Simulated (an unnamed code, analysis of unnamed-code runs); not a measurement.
# LaNbO4 (C2/c): the host for defect calculations

Aim: the runs on the perfect crystal LaNbO4 (C2/c) that a defect calculation needs first.

Calculated with the unnamed code; plane-wave PAW DFT, LDA; single point of the host's primitive cell on a dense mesh, in the first sound run; inputs show where later runs differ.

Most raw output is cut from this account.

## 1. Set-up

It takes space group C2/c (No. 15, monoclinic). Conventional cell: a = 7.158 Å, b = 11.267 Å, c = 5.101 Å, α = 90.00°, β = 129.75°, γ = 90.00°. La has 8 O at 2.40 to 2.54 Å nearest. Nearest to Nb lie 6 O at 1.85 to 2.34 Å. O has 2 Nb at 1.93 to 2.34 Å and 2 La at 2.45 to 2.54 Å nearest. Nearest to O lie 1 Nb at 1.85 Å and 2 La at 2.40 to 2.46 Å. Farther neighbours and most contacts between anions are not listed.

## 2. Primitive cell on a dense mesh

A dense mesh gives the host's converged energy, against which the supercell's sampling is tested.

File dense/input.yaml:

```yaml
crystal:
  lattice:
    - [3.5788235205, -5.6333765809, 0.0346514704]
    - [3.5788235205, 5.6333765809, 0.0346514704]
    - [-3.2996859338, 0.0, 3.8901159243]
  atoms:
    - { symbol: La, position: [0.6314515945, 0.3685484055, 0.75] }
    - { symbol: La, position: [0.3685484055, 0.6314515945, 0.25] }
    - { symbol: Nb, position: [0.0981265334, 0.9018734666, 0.75] }
    - { symbol: Nb, position: [0.9018734666, 0.0981265334, 0.25] }
    - { symbol: O, position: [0.7984677416, 0.7375102928, 0.3019856991] }
    - { symbol: O, position: [0.2624897072, 0.2015322584, 0.1980143009] }
    - { symbol: O, position: [0.2015322584, 0.2624897072, 0.6980143009] }
    - { symbol: O, position: [0.7375102928, 0.7984677416, 0.8019856991] }
    - { symbol: O, position: [0.0562581468, 0.6451411197, 0.8380141581] }
    - { symbol: O, position: [0.3548588803, 0.9437418532, 0.6619858419] }
    - { symbol: O, position: [0.9437418532, 0.3548588803, 0.1619858419] }
    - { symbol: O, position: [0.6451411197, 0.0562581468, 0.3380141581] }
basis:
  ecutwfc: 520
  xc_grid: 2
hamiltonian:
  xc: lda
kpoints:
  mp_grid: { grid: [6, 6, 7] }
scf:
  occupations: { method: fermi_dirac, width: 0.01 }
  max_iter: 80
```

Command:

```sh
$ dft run input.yaml --threads 4 --pin off --max-ram 7536MiB --backend cpu --events-out ev --progress --plain --runs-dir out
```

Elapsed: 14 s, on 4 threads of AMD EPYC 7R43, shared host; peak memory 1.1 GiB; 48 s of CPU time.

## 3. Self-consistent run

This step: plane-wave PAW DFT, LDA; single point of the defect-free supercell, a test of its k-points (unnamed code).

System of this step: LaNbO4 (C2/c). The cell holds 48 atoms: 8 La, 8 Nb and 32 O. Cell: a = 7.158 Å, b = 11.267 Å, c = 10.202 Å, α = 90.0°, β = 129.8°, γ = 90.0°.

File pristine.sampling/input.yaml:

```yaml
crystal:
  lattice:
    - [7.157647041, 0.0, 0.0693029407]
    - [0.0, 11.2667531618, 0.0]
    - [-6.5993718676, 0.0, 7.7802318486]
  atoms:
    - { symbol: La, position: [0.0, 0.3685484055, 0.375] }
    - { symbol: La, position: [0.5, 0.8685484055, 0.375] }
    - { symbol: La, position: [0.0, 0.6314515945, 0.125] }
    - { symbol: La, position: [0.5, 0.1314515945, 0.125] }
    - { symbol: Nb, position: [0.0, 0.9018734666, 0.375] }
    - { symbol: Nb, position: [0.5, 0.4018734666, 0.375] }
    - { symbol: Nb, position: [0.0, 0.0981265334, 0.125] }
    - { symbol: Nb, position: [0.5, 0.5981265334, 0.125] }
[... 36 atom lines left out ...]
    - { symbol: O, position: [0.1493003668, 0.2055585136, 0.580992921] }
    - { symbol: O, position: [0.6493003668, 0.7055585136, 0.580992921] }
    - { symbol: O, position: [0.3506996332, 0.7055585136, 0.669007079] }
    - { symbol: O, position: [0.8506996332, 0.2055585136, 0.669007079] }
basis:
  ecutwfc: 520
  xc_grid: 2
hamiltonian:
  xc: lda
kpoints:
  mp_grid: { grid: [1, 1, 1] }
scf:
  occupations: { method: fermi_dirac, width: 0.01 }
  max_iter: 80
```

The job ended after 4.8 s (4 threads; peak memory 1 GiB; 17 s of CPU time).

Numbers from this step:

- energy over dense mesh: 0.03638 eV/atom

## 4. Defect free supercell relaxed from its symmetric sites

This cell, the one that will hold the defects, is built from the relaxed host. Its coarser k-points can move the atoms a little, so it is relaxed from the symmetric sites, as the reference for the test of stability.

This step: plane-wave PAW DFT, LDA; relaxation of the defect-free supercell from its symmetric sites (unnamed code).

pristine.symmetric/input.yaml, as its differences from pristine.sampling/input.yaml of step 3:

```diff
@@ -64 +64,12 @@
   max_iter: 80
+output:
+  forces: true
+relax:
+  f_tol: 0.01
+  max_steps: 60
+  escape_saddle: false
+checkpoint:
+  write: "../pristine.symmetric.run"
+  compress: false
+  write_wavefunctions: false
+  write_every: 100000
```

The job ended after 31 s (4 threads; peak memory 1.1 GiB; 1.9 min of CPU time).

Step by step:

| step | energy less that of the first step (eV) | largest force component (eV/Å) |
| --- | --- | --- |
| 1 | 0.0000 | 0.2848 |
| 2 | -0.1097 | 0.2705 |
| 3 | -0.1545 | 0.1088 |
| 4 | -0.1571 | 0.0486 |
| 5 | -0.1589 | 0.0128 |
| 6 | -0.1593 | 0.0291 |
| 7 | -0.1596 | 0.0104 |
| 8 | -0.1596 | 0.0015 |

Forces are held to the 16 operations that the run works with; a distortion that breaks them can't arise in this run.

The atoms that moved most (Å):

| atom | dx | dy | dz | length |
| --- | --- | --- | --- | --- |
| O19 | -0.008 | 0.001 | -0.045 | 0.045 |
| O20 | -0.008 | 0.001 | -0.045 | 0.045 |
| O17 | 0.008 | 0.001 | 0.045 | 0.045 |
| O18 | 0.008 | 0.001 | 0.045 | 0.045 |
| O21 | -0.008 | -0.001 | -0.045 | 0.045 |
| O47 | 0.008 | -0.001 | 0.045 | 0.045 |
| O22 | -0.008 | -0.001 | -0.045 | 0.045 |
| O42 | 0.008 | 0.001 | 0.045 | 0.045 |

The relaxation ends 3.3 meV an atom lower, with a largest force component of 0.0015 eV/Å.

## 5. Defect free supercell relaxed from displaced atoms

This step: plane-wave PAW DFT, LDA; relaxation of the defect-free supercell from random displacements, a test of the host's stability (unnamed code).

pristine.rattled/input.yaml, as its differences from pristine.symmetric/input.yaml of step 4:

```diff
@@ -68,6 +68,6 @@
   f_tol: 0.01
-  max_steps: 60
-  escape_saddle: false
+  max_steps: 120
+  random_displacement: { amplitude: 0.08, seed: 57 }
 checkpoint:
-  write: "../pristine.symmetric.run"
+  write: "../pristine.rattled.run"
   compress: false
```

Elapsed: 21 s, on 4 threads; peak memory 1 GiB.

Step by step:

| step | energy less that of the first step (eV) | largest force component (eV/Å) |
| --- | --- | --- |
| 1 | 0.0000 | 3.9149 |
| 2 | -1.8693 | 1.7899 |
| 3 | -2.5108 | 0.1227 |
| 4 | -2.5235 | 0.0196 |
| 5 | -2.5237 | 0.0047 |

The atoms that moved most (Å, from the sites as typed, ahead of the random displacement, the mean shift of all atoms taken out):

| atom | dx | dy | dz | length |
| --- | --- | --- | --- | --- |
| O45 | -0.008 | -0.001 | -0.045 | 0.046 |
| O42 | 0.008 | 0.001 | 0.045 | 0.046 |
| O47 | 0.008 | -0.001 | 0.045 | 0.046 |
| O20 | -0.008 | 0.001 | -0.045 | 0.046 |
| O46 | -0.007 | -0.001 | -0.045 | 0.046 |
| O23 | 0.008 | -0.001 | 0.045 | 0.045 |
| O44 | -0.008 | 0.001 | -0.045 | 0.045 |
| O18 | 0.008 | 0.001 | 0.045 | 0.045 |

The relaxation ends 53 meV an atom lower than the displaced start, with a largest force component of 0.0047 eV/Å.

## 6. Summary of results

| Property | Result |
| --- | --- |
| supercell relaxed in its symmetry less the displaced and relaxed one | 0.000 eV |
| energy an atom at the zone centre alone less that on the dense mesh | 0.036 eV |

Step 4: First to last step the energy falls by 0.160 eV; the largest move, 0.045 Å, is that of O19 and 15 other atoms alike. Step 5: The energy fell by 2.524 eV from the randomly displaced start; against the sites as typed, O45 ends farthest off, by 0.05 Å, once the mean shift is taken out. The displaced cell ends within 0.01 eV of the symmetric one relaxed in its symmetry, so no lower structure shows in this supercell. All at zero temperature.

[Logs are printed without paths, hosts, clocks, repeated set-up lines and the standing remarks that a program may print on its own settings, such as how far it seeks lower states.]

[Hosts, paths, dates, database ids (printed as entryN), source tags and the programs' standing remarks are cut or masked in the printed files.]

[Runs of the host that timed out are not shown.]

[For some hosts the program warned that the k-mesh of the response run may be too coarse for force constants and the static dielectric constant; such warnings are not always shown.]
